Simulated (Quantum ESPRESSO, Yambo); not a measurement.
Two runs on BAs (F-43m).

```xyz
2
Lattice="0.0000 2.3885 2.3885 2.3885 0.0000 2.3885 2.3885 2.3885 0.0000" Properties=species:S:1:pos:R:3 pbc="T T T"
B     0.0000    0.0000    0.0000
As    1.1942    1.1942    1.1942
```

The cell and positions come from the Crystallography Open Database and are kept as given unless a step says otherwise.

The first (Yambo, G0W0 on PBE, norm-conserving files, 6×6×6 mesh, 144 bands, screening to 231.3 eV, Godby-Needs plasmon pole) moved the gap on the mesh from 1.29 eV to 1.91 eV.

**Question.** What gap does the second give (Yambo, one-shot Hartree-Fock on PBE, norm-conserving files, 6×6×6 mesh, 144 bands, static)?

6.59 eV, that is +4.68 eV from the first. Without screening, exchange opens the gap far too much.

A denser mesh or path gives a starting gap of 1.21 eV: the GW mesh misses a band edge, so its gaps are not the fundamental one.

The many-body steps are scalar-relativistic: spin-orbit coupling is not in them.

Measured cost of this study's runs, whether or not they are used above (BAs, 2 atoms, cutoff 100 Ry), all on 4 MPI ranks of Arm Neoverse V1, shared host:

| program | run | level | k-mesh | bands | wall time |
| --- | --- | --- | --- | --- | --- |
| Quantum ESPRESSO's pw.x | SCF | PBE | 8×8×8 | – | 11 s |
| Quantum ESPRESSO's pw.x | states at fixed density | PBE | 6×6×6 | 334 | 63 s |

Each time is that of one step. Some steps read the files of earlier runs, which need not all be listed here.

[Paths, hosts, dates, memory and timing lines, banners, echoed tables and standing remarks are left out of the program output.]

[Logs are printed without paths, hosts, clocks, repeated set-up lines and the standing remarks that a program may print on its own settings, such as how far it seeks lower states.]

[Runs of the session that timed out or met a known fault of the program may be left out.]

[Hosts, paths, dates, database ids (printed as entryN), source tags and the programs' standing remarks are cut or masked in the printed files.]

[This study's Quantum ESPRESSO runs used version 7.5.]
